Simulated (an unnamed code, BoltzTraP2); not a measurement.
# Band extrema and thermoelectric coefficients of AgCl

Wanted: the gap, valleys, effective masses and constant-relaxation-time transport of AgCl.

Calculated with the unnamed code; DFT LDA, scalar-relativistic, plane waves, PAW.

### Step 1. Starting point

The structure is orthorhombic, space group Cmcm (No. 63). Conventional cell: a = 3.742 Å, b = 11.113 Å, c = 3.924 Å, α = 90.00°, β = 90.00°, γ = 90.00°. Nearest to Ag lie 7 Cl at 2.73 to 3.24 Å and 2 Ag at 3.02 Å. Nearest to Cl lie 7 Ag at 2.73 to 3.24 Å. Farther neighbours and most contacts between anions are not listed.

### Step 2. A first look on a coarse mesh

A coarse mesh with broad smearing shows cheaply whether there is a gap and how far the cell is from rest. The later settings follow from it.

input.yaml reads:

```yaml
crystal:
  lattice:
    - [1.87091, -5.556595, 0.0]
    - [1.87091, 5.556595, 0.0]
    - [0.0, 0.0, 3.924037]
  atoms:
    - { symbol: Ag, position: [0.396555, 0.603445, 0.75] }
    - { symbol: Ag, position: [0.603445, 0.396555, 0.25] }
    - { symbol: Cl, position: [0.865449, 0.134551, 0.25] }
    - { symbol: Cl, position: [0.134551, 0.865449, 0.75] }
kpoints:
  mp_grid: { grid: [6, 6, 6] }
hamiltonian:
  xc: lda
scf:
  occupations: { method: gaussian, width: 0.1 }
output:
  forces: true
  stress: true
  eigenvalues: true
```

Started as:

```
dft run input.yaml --threads 2 --pin off --max-ram 5120MiB --backend cpu --events-out ev --progress --plain --runs-dir out
```

Numbers of over 12 decimals in the logs are rounded to 6 here.

The log of the run:

```text
Engine: dft, x86_64-unknown-linux-gnu
Pseudopotentials: kind: paw
Pseudopotential: Ag, paw, valence charge 19, recommended cutoff 420 eV (normal), Ag.paw
Pseudopotential: Cl, paw, valence charge 7, recommended cutoff 420 eV (normal), Cl.paw
Functional definition: SPW92
  exchange = slater_x
  correlation = pw_c
Crystal: 4 atoms, lattice volume = 81.588 Å³
Basis set: ecut = 420 eV, 1593 PW (Γ)
Bands: 32, of which v1, the nominal top of the filled ones, is band 26 counted from 1 (25 counted from 0)
Symmetry: 8 space group operations
Space group: Cmcm (ITA 63), of the structure as read, at distance tolerance 4.3e-5 Å
k-points: 52 of 216
Non-local potential: Ag, projectors of the file, l = 0: 3, l = 1: 2, l = 2: 2, l = 3: 1
Non-local potential: Cl, projectors of the file, l = 0: 2, l = 1: 2, l = 2: 2
PAW form: soft (Blöchl's): semilocal exchange-correlation on the pseudo side does not see the compensation charge
PAW frozen core: Ag, regenerated for the run's functional, and the local potential with it (the file was generated under x = pbe(κ = 0.804, μ = 0.219515), c = pbe(β = 0.066725))
PAW frozen core: Cl, regenerated for the run's functional, and the local potential with it (the file was generated under x = pbe(κ = 0.804, μ = 0.219515), c = pbe(β = 0.066725))
PAW one-centre angular grid: Ag, 590 points (default); XC on 64 Gauss nodes
PAW one-centre angular grid: Cl, 110 points (default); XC on 64 Gauss nodes
Initial density: superposition of atomic densities (neutral atoms: chi_scale 0, normalization atom), corrected by the library's trained network
Initial wavefunctions: pseudopotential atomic-orbital guess
Functional: x = slater, c = lda
SCF iter   1: F=—  HF=-17005.684092 eV  |F-HF|=—  |Δ(HF+E_count)|=         —  Δρ=1.21e-2  dr2=1.13e-1  ethr=1.77e-3  ⟨swp⟩=6.0  Hψ=6146  notcnv=0
preconditioner: auto → Resta (q_TF=auto, 2.531 Å⁻¹)  ε∞=7.0  [insulator: Δε(μ)=0.402 eV  Ē_g=10.093 eV  σ=0.100 eV  W_gap=0.59  n_scr=26 (ndim 8)  ℏωp=24.7 eV  f_vac=0.021  D(μ)=0.20/eV (n_scr^D=0)  ε∞_Penn≈7.0]
SCF iter   2: F=—  HF=-17005.653455 eV  |F-HF|=—  |Δ(HF+E_count)|=   3.06e-2  Δρ=4.67e-3  dr2=1.52e-2  ethr=2.17e-4  ⟨swp⟩=2.8  Hψ=3460  notcnv=0
SCF iter   3: F=—  HF=-17005.648989 eV  |F-HF|=—  |Δ(HF+E_count)|=   4.47e-3  Δρ=1.68e-3  dr2=1.67e-3  ethr=2.93e-5  ⟨swp⟩=2.3  Hψ=2131  notcnv=0
automatic band count: iteration 3 solves 31 bands in place of 32: the levels show a gap, and the empty bands left out lie too high to hold charge; the band table lists the bands solved (type scf.n_extra_bands for more)
SCF iter   4: F=—  HF=-17005.648583 eV  |F-HF|=—  |Δ(HF+E_count)|=   4.06e-4  Δρ=3.49e-4  dr2=7.40e-5  ethr=3.21e-6  ⟨swp⟩=2.4  Hψ=2381  notcnv=0
SCF iter   5: F=—  HF=-17005.648586 eV  |F-HF|=—  |Δ(HF+E_count)|=   3.45e-6  Δρ=7.68e-5  dr2=3.51e-6  ethr=1.42e-7  ⟨swp⟩=1.0  Hψ=1618  notcnv=0
SCF iter   6: F=—  HF=-17005.648588 eV  |F-HF|=—  |Δ(HF+E_count)|=   1.66e-6  Δρ=1.21e-5  dr2=1.72e-7  ethr=6.75e-9  ⟨swp⟩=2.0  Hψ=2169  notcnv=0
SCF iter   7: F=-17005.648588 eV  HF=-17005.648588 eV  |F-HF|=3.57e-10  |Δ(HF+E_count)|=   3.71e-8  Δρ=2.70e-6  dr2=1.00e-8  ethr=1.92e-10  ⟨swp⟩=6.5  Hψ=5997  notcnv=0
SCF 1 converged in 7 iterations: F = -17005.648588 eV  dr2 = 1.00e-8
  greatest PAW one-centre occupation: 1.002 electrons in one spin orbital (limit 2), on the Ag atom at site 1 (counted from 0), in its partial waves of l = 0
SCF converged after 7 iterations
Free energy (F): -17005.648588 eV
Harris-Foulkes:  -17005.648588 eV  (|F-HF|=3.57e-10)
Internal energy: -17005.648149 eV  (E = F + TS)
E sigma→0 (E₀):  -17005.648368 eV
Entropy (-TS):   -0.000439 eV (-0.110 meV/atom)
Fermi energy:    8.573074 eV
--- Per-component energies (eV) ---
  E_band       = -711.060509
  E_kinetic    = 1375.203337
  E_local      = -6406.131185  (includes V_loc(G=0)·N_el)
  E_nonlocal   = 240.710712
  E_hartree    = 2808.001471
  E_xc         = -574.114158
  E_vxc        = -705.477078  (∫ρ·V_xc dr)
  E_paw        = -8796.669375  (= ΣΔE_a)
  E_vpaw       = -831.371963  (= ΣTr[D̂ρ^β])
  E_aug_tail   = 0.000725  (compensation charges beyond the density's cutoff)
  E_ewald      = -5654.480274
  E_core_change = 1.830598  (= ΣΔE_core)
  E_smearing   = -0.000439  (= −TS)
  E_closure    = 0.000000  (closes the sum)
  Σ components = -17005.648588   (vs F -17005.648588, Δ=0.00e0)
--- Forces (eV/Å), atoms counted from 1 ---
  atom   1  Ag     0.00000000    -0.03291653     0.00000000
  atom   2  Ag     0.00000000     0.03291653     0.00000000
  atom   3  Cl     0.00000000    -0.03070734     0.00000000
  atom   4  Cl     0.00000000     0.03070734     0.00000000
  max |Σ_I F_I| component: 6.94e-18 eV/Å
--- Stress (GPa, compression-positive) ---
       -6.099389       0.000000       0.000000
        0.000000      -5.012234       0.000000
        0.000000       0.000000      -6.799395
  P = ⅓ Tr σ = -5.9703 GPa (-59.703 kbar)
--- Band table (eV; the first three rows and the last of 52) ---
  k-point 0: bands = [... 22 lower, 6.1696, 6.6605, 6.7499, 6.9316, 8.6393, 11.2835, 15.9115, 16.5810, ... 1 higher]
  k-point 1: bands = [... 22 lower, 6.7301, 6.7990, 7.0116, 7.2142, 9.5983, 11.9624, 15.9424, 16.0216, ... 1 higher]
  k-point 2: bands = [... 22 lower, 7.0091, 7.0093, 7.9055, 7.9599, 11.1206, 13.3353, 14.4194, 16.1410, ... 1 higher]
  k-point 51: bands = [... 22 lower, 7.6656, 7.6656, 8.2848, 8.2848, 11.8398, 11.8398, 14.9914, 14.9914, ... 1 higher]
```

It took 3.4 s on 2 threads of Intel Xeon Platinum 8488C (Sapphire Rapids), shared host; peak memory 0.45 GiB; 5.4 s of CPU time.

Reading the cycles: dr2 is the Hartree energy of the density residual (eV), the measure of convergence; HF is the Harris–Foulkes estimate of the energy, which meets the free energy F at convergence.

This step gave:

- free energy: -17005.6486 eV
- energy at zero smearing: -17005.6484 eV
- pressure: -5.970 GPa
- energy per atom: -4251.4121 eV
- volume per atom: 20.40 Å³
- VBM k: 0.1667, 0.3333, 0
- CBM k: 0, 0, 0
- gap on the ground-state mesh: 0.1995 eV
- direct gap on the ground-state mesh: 1.708 eV

The cell starts stretched (-6.0 GPa), and the mesh shows a gap of 0.20 eV.

### Step 3. Relaxing the structure

Band edges move by tens of meV for each per cent of volume, so cell and ions are relaxed before anything is read from the bands.

input.yaml, the sections that differ from step 2:

```yaml
kpoints:
  mp_grid: { grid: [10, 10, 10] }
scf:
  occupations: { method: gaussian, width: 0.01 }
relax:
  adjacent_minimum: "off"
  f_tol: 0.005
  max_steps: 80
  cell: { stress_tol: 0.05 }
# crystal, hamiltonian, output: as in step 2
```

The log of the run:

```text
[...]
Crystal: 4 atoms, lattice volume = 81.588 Å³
Basis set: ecut = 420 eV, 1593 PW (Γ)
Bands: 32, of which v1, the nominal top of the filled ones, is band 26 counted from 1 (25 counted from 0)
Symmetry: 8 space group operations
[...]
k-points: 186 of 1000
[...]
SCF iter   1: F=—  HF=-17005.684667 eV  |F-HF|=—  |Δ(HF+E_count)|=         —  Δρ=1.21e-2  dr2=1.11e-1  ethr=1.77e-3  ⟨swp⟩=5.5  Hψ=22610  notcnv=0
[...]
SCF iter   7: F=-17005.649428 eV  HF=-17005.649428 eV  |F-HF|=2.51e-10  |Δ(HF+E_count)|=   3.16e-8  Δρ=2.62e-6  dr2=7.70e-9  ethr=1.92e-10  ⟨swp⟩=8.2  Hψ=23741  notcnv=0
SCF 1 converged in 7 iterations: F = -17005.649428 eV  dr2 = 7.70e-9
[...]
relax step   1: F+E_penalty+E_count = -17005.64942752 eV  Δ(F+E_penalty+E_count) = +0.000e0 eV  max|allowed force component| = 3.309e-2 eV/Å  Δτ_max = 0.0000 Å  P = -5.974 GPa  Ω = 81.588 Å³  (7 SCF iters, dr2 threshold 1.00e-7 eV, accepted)
Crystal: 4 atoms, lattice volume = 72.131 Å³
Basis set: ecut = 420 eV, 1407 PW (Γ)
[...]
iter 1 solved again at ethr=1.00e-4 eV; its pass at ethr=3.10e-3 eV (dr2=5.21e-2 eV) is discarded
[...]
SCF iter   7: F=-17005.812562 eV  HF=-17005.812562 eV  |F-HF|=1.17e-8  |Δ(HF+E_count)|=   2.07e-7  Δρ=9.52e-6  dr2=6.57e-8  ethr=7.69e-10  ⟨swp⟩=4.8  Hψ=21789  notcnv=0
SCF 2 converged in 7 iterations: F = -17005.812562 eV  dr2 = 6.57e-8
relax step   2: F+E_penalty+E_count = -17005.81256190 eV  Δ(F+E_penalty+E_count) = -1.631e-1 eV  max|allowed force component| = 1.614e-1 eV/Å  Δτ_max = 0.0403 Å  P = +1.479 GPa  Ω = 72.131 Å³  energy of the carried Pulay correction = +8.573e-4 eV  (7 SCF iters, dr2 threshold 4.00e-7 eV, accepted)
Crystal: 4 atoms, lattice volume = 73.601 Å³
Basis set: ecut = 420 eV, 1427 PW (Γ)
[...]
SCF iter   6: F=-17005.819104 eV  HF=-17005.819104 eV  |F-HF|=2.40e-9  |Δ(HF+E_count)|=   1.17e-7  Δρ=4.08e-6  dr2=1.04e-8  ethr=7.69e-10  ⟨swp⟩=4.3  Hψ=19634  notcnv=0
SCF 3 converged in 6 iterations: F = -17005.819104 eV  dr2 = 1.04e-8
relax step   3: F+E_penalty+E_count = -17005.81910377 eV  Δ(F+E_penalty+E_count) = -6.542e-3 eV  max|allowed force component| = 1.048e-1 eV/Å  Δτ_max = 0.0497 Å  P = -0.262 GPa  Ω = 73.601 Å³  energy of the carried Pulay correction = +7.171e-4 eV  (6 SCF iters, dr2 threshold 4.00e-7 eV, accepted)
[...]
relax step   4: F+E_penalty+E_count = -17005.82264006 eV  Δ(F+E_penalty+E_count) = -3.536e-3 eV  max|allowed force component| = 6.681e-3 eV/Å  Δτ_max = 0.0191 Å  P = -0.010 GPa  Ω = 73.393 Å³  energy of the carried Pulay correction = +7.368e-4 eV  (5 SCF iters, dr2 threshold 4.00e-7 eV, accepted)
[...]
relax step   5: F+E_penalty+E_count = -17005.82274379 eV  Δ(F+E_penalty+E_count) = -1.037e-4 eV  max|allowed force component| = 5.410e-3 eV/Å  Δτ_max = 0.0022 Å  P = +0.013 GPa  Ω = 73.365 Å³  energy of the carried Pulay correction = +7.395e-4 eV  (5 SCF iters, dr2 threshold 3.85e-8 eV, accepted)
[...]
relax step   6: F+E_penalty+E_count = -17005.82277547 eV  Δ(F+E_penalty+E_count) = -3.168e-5 eV  max|allowed force component| = 3.264e-3 eV/Å  Δτ_max = 0.0005 Å  P = +0.014 GPa  Ω = 73.345 Å³  energy of the carried Pulay correction = +7.413e-4 eV  (4 SCF iters, dr2 threshold 8.31e-9 eV, accepted)
[...]
SCF iter   5: F=-17005.821850 eV  HF=-17005.821850 eV  |F-HF|=1.46e-11  |Δ(HF+E_count)|=  3.64e-10  Δρ=1.65e-7  dr2=2.33e-11  ethr=1.00e-12  ⟨swp⟩=2.7  Hψ=23020  notcnv=0
SCF 7 converged in 5 iterations: F = -17005.821850 eV  dr2 = 2.33e-11
relax step   7: F+E_penalty+E_count = -17005.82184978 eV  Δ(F+E_penalty+E_count) = +9.257e-4 eV  max|allowed force component| = 3.280e-3 eV/Å  Δτ_max = 0.0000 Å  P = +0.019 GPa  Ω = 73.345 Å³  stress off target by 4.79e-2 GPa  SCF on the basis re-selected at this cell (its energy is not comparable with the rows above)  (5 SCF iters)
basis re-selected at this cell: Δ(F+E_penalty+E_count) = +9.257e-4 eV, ΔP = +0.005 GPa vs the last step (what re-selecting the basis moved, of the pressure what is left beyond the Pulay correction that the steps carried, after the strain that the cell walked since its last selection, with what the two solves' SCF thresholds leave and, on support functions, any second-order correction that the steps lacked; it is no m [...]
SCF converged after 5 iterations
Free energy (F): -17005.821850 eV
[...]
Internal energy: -17005.821850 eV  (E = F + TS)
E sigma→0 (E₀):  -17005.821850 eV
Fermi energy:    10.454337 eV
[...]
--- Forces (eV/Å), atoms counted from 1 ---
  atom   1  Ag    -0.00000000    -0.00092695    -0.00000000
  atom   2  Ag     0.00000000     0.00092695     0.00000000
  atom   3  Cl     0.00000000     0.00327984     0.00000000
  atom   4  Cl    -0.00000000    -0.00327984    -0.00000000
  max |Σ_I F_I| component: 5.55e-17 eV/Å
--- Stress (GPa, compression-positive) ---
        0.047913       0.000000      -0.000000
        0.000000      -0.019116      -0.000000
       -0.000000      -0.000000       0.027374
  P = ⅓ Tr σ = 0.0187 GPa (0.187 kbar)
--- Band table (eV; the first three rows and the last of 186) ---
  k-point 0: bands = [... 22 lower, 7.8602, 8.2587, 8.5758, 8.7409, 10.5927, 13.2583, 18.2604, 18.3133, ... 2 higher]
  k-point 1: bands = [... 22 lower, 8.2089, 8.2740, 8.5589, 8.8234, 11.0389, 13.5435, 18.0997, 18.3694, ... 2 higher]
  k-point 2: bands = [... 22 lower, 8.4433, 8.6498, 8.9386, 9.0988, 11.9344, 14.2777, 17.5740, 18.5182, ... 2 higher]
  k-point 185: bands = [... 22 lower, 9.4723, 9.4723, 10.1539, 10.1539, 13.5739, 13.5739, 17.5410, 17.5410, ... 2 higher]
--- Relaxed structure (6 steps of the walk, 6 accepted, 1 SCFs on fresh bases) ---
  F+E_penalty+E_count = -17005.82184978 eV   max|allowed force component| = 3.280e-3 eV/Å   (the final SCF, on the basis selected at the relaxed cell)
  cell:  # Å, volume = 73.3452 Å³
    - [1.830337, -5.317914, 0.0]
    - [1.830337, 5.317914, 0.0]
    - [0.0, 0.0, 3.767641]
  atoms:
    - { symbol: Ag, position: [0.399604, 0.600396, 0.750000] }
    - { symbol: Ag, position: [0.600396, 0.399604, 0.25] }
    - { symbol: Cl, position: [0.863478, 0.136522, 0.25] }
    - { symbol: Cl, position: [0.136522, 0.863478, 0.750000] }
```

Run time: 64 s. Hardware: 2 threads; peak memory 0.66 GiB.

Step by step:

```
step  energy less that of the first step (eV)  largest force component (eV/Å)  pressure (GPa)  volume (Å³)
   1                                   0.0000                          0.0331           -5.97        81.59
   2                                  -0.1631                          0.1614            1.48        72.13
   3                                  -0.1697                          0.1048           -0.26        73.60
   4                                  -0.1732                          0.0067           -0.01        73.39
   5                                  -0.1733                          0.0054            0.01        73.36
   6                                  -0.1733                          0.0033            0.01        73.35
  7*                                  -0.1724                          0.0033            0.02        73.35
```

Relaxation steps marked * repeat the geometry before them on a plane-wave basis chosen anew for their cell, so energy and pressure can jump there.

The run keeps the 8 symmetry operations that it works with, so distortions that break them were not tested.

```
conventional cell, symmetrised  before   after   change
                         a (Å)   3.742   3.661   -2.2 %
                         b (Å)  11.113  10.636   -4.3 %
                         c (Å)   3.924   3.768   -4.0 %
              volume (Å³/atom)   20.40   18.34  -10.1 %
```

The atoms that moved most (Å, as changes of fractional coordinates times the final cell):

```
atom     dx      dy     dz  length
 Ag1  0.000  -0.032  0.000   0.032
 Ag2  0.000   0.032  0.000   0.032
 Cl3  0.000   0.021  0.000   0.021
 Cl4  0.000  -0.021  0.000   0.021
```

The relaxed structure:

```xyz
4
Lattice="1.8303 -5.3179 0.0000 1.8303 5.3179 0.0000 0.0000 0.0000 3.7676" Properties=species:S:1:pos:R:3 pbc="T T T"
Ag    1.8303    1.0678    2.8257
Ag    1.8303   -1.0678    0.9419
Cl    1.8303   -3.8659    0.9419
Cl    1.8303    3.8659    2.8257
```

This step gave:

```yaml
free_energy: -17005.8218 eV
pressure: 0.01872 GPa
energy_per_atom: -4251.4555 eV
volume_per_atom: 18.34 Å³
vbm_k: 0.2, 0.3, 0
gap_on_the_ground_state_mesh: 0.2772 eV
direct_gap_on_the_ground_state_mesh: 1.852 eV
```

The relaxation ends with a largest force component of 0.0033 eV/Å and a pressure of 0.02 GPa.

### Step 4. Relaxation

This relaxation starts from the cell in which the run before ended, with a plane-wave basis chosen for that cell.

input.yaml, the sections that differ from step 3:

```yaml
crystal:
  lattice:
    - [1.8303371797, -5.317914209, 0.0]
    - [1.8303371797, 5.317914209, 0.0]
    - [0.0, 0.0, 3.7676414255]
  atoms:
    - { symbol: Ag, position: [0.3996042228, 0.6003957772, 0.75] }
    - { symbol: Ag, position: [0.6003957772, 0.3996042228, 0.25] }
    - { symbol: Cl, position: [0.8634784643, 0.1365215357, 0.25] }
    - { symbol: Cl, position: [0.1365215357, 0.8634784643, 0.75] }
output:
  forces: true
  stress: true
  eigenvalues: true
  write_density: true
  write_potential: true
  elf: true
  volumetric_format: npy
# kpoints, hamiltonian, scf, relax: as in step 3
```

The log of the run:

```text
[...]
Crystal: 4 atoms, lattice volume = 73.345 Å³
Basis set: ecut = 420 eV, 1431 PW (Γ)
Bands: 32, of which v1, the nominal top of the filled ones, is band 26 counted from 1 (25 counted from 0)
Symmetry: 8 space group operations
[...]
k-points: 186 of 1000
[...]
--- Relaxed structure (1 steps of the walk, 1 accepted, 1 SCFs on fresh bases) ---
[...]
cell:  # Å, volume = 73.3452 Å³
    - [1.8303371797, -5.317914209, 0.0]
    - [1.8303371797, 5.317914209, 0.0]
    - [0.0, 0.0, 3.7676414255]
  atoms:
    - { symbol: Ag, position: [0.399604, 0.600396, 0.750000] }
    - { symbol: Ag, position: [0.600396, 0.399604, 0.25] }
    - { symbol: Cl, position: [0.8634784643, 0.136522, 0.25] }
    - { symbol: Cl, position: [0.136522, 0.8634784643, 0.750000] }
[key lines of the parts left out:]
SCF converged after 5 iterations
Free energy (F): -17005.821850 eV
Fermi energy:    10.454335 eV
P = ⅓ Tr σ = 0.0187 GPa (0.187 kbar)
```

Run time: 21 s. Hardware: 2 threads; peak memory 0.65 GiB; 40 s of CPU time.

Little changed from the start: no atom moved by 0.005 Å and no cell edge by 0.1 %.

### Step 5. Tight relaxation

The runs that follow take small differences, which need a base closer to rest than an ordinary relaxation gives.

input.yaml, the sections that differ from step 4:

```yaml
scf:
  occupations: { method: fixed }
output:
  forces: true
  stress: true
  eigenvalues: true
relax:
  adjacent_minimum: "off"
  f_tol: 0.001
  max_steps: 60
  cell: { stress_tol: 0.01 }
# crystal, kpoints, hamiltonian: as in step 4
```

The log of the run:

```text
[...]
Crystal: 4 atoms, lattice volume = 73.345 Å³
Basis set: ecut = 420 eV, 1431 PW (Γ)
Bands: 32, of which v1, the nominal top of the filled ones, is band 26 counted from 1 (25 counted from 0)
Symmetry: 8 space group operations
[...]
k-points: 186 of 1000
[...]
--- Relaxed structure (4 steps of the walk, 4 accepted, 1 SCFs on fresh bases) ---
[...]
cell:  # Å, volume = 73.3479 Å³
    - [1.831625, -5.314628, 0.0]
    - [1.831625, 5.314628, 0.0]
    - [0.0, 0.0, 3.767454]
  atoms:
    - { symbol: Ag, position: [0.399640, 0.600360, 0.750000] }
    - { symbol: Ag, position: [0.600360, 0.399640, 0.250000] }
    - { symbol: Cl, position: [0.863401, 0.136599, 0.250000] }
    - { symbol: Cl, position: [0.136599, 0.863401, 0.750000] }
[key lines of the parts left out:]
SCF converged after 5 iterations
Free energy (F): -17005.821863 eV
Fermi energy:    10.309636 eV
P = ⅓ Tr σ = 0.0005 GPa (0.005 kbar)
```

Run time: 41 s. Hardware: 2 threads; peak memory 0.66 GiB.

Little changed from the start: no atom moved by 0.005 Å and no cell edge by 0.1 %.

Numbers from this step:

- free energy: -17005.8219 eV
- pressure: 4.65e-4 GPa
- gap on the ground-state mesh: 0.2786 eV
- direct gap on the ground-state mesh: 1.847 eV

(Continued in part 2 of 4.)

[Launcher and loader lines and one remark on files are left out of these logs.]

[Logs are printed without paths, hosts, clocks, repeated set-up lines and the standing remarks that a program may print on its own settings, such as how far it seeks lower states.]

[Hosts, paths, dates, database ids (printed as entryN), source tags and the programs' standing remarks are cut or masked in the printed files.]
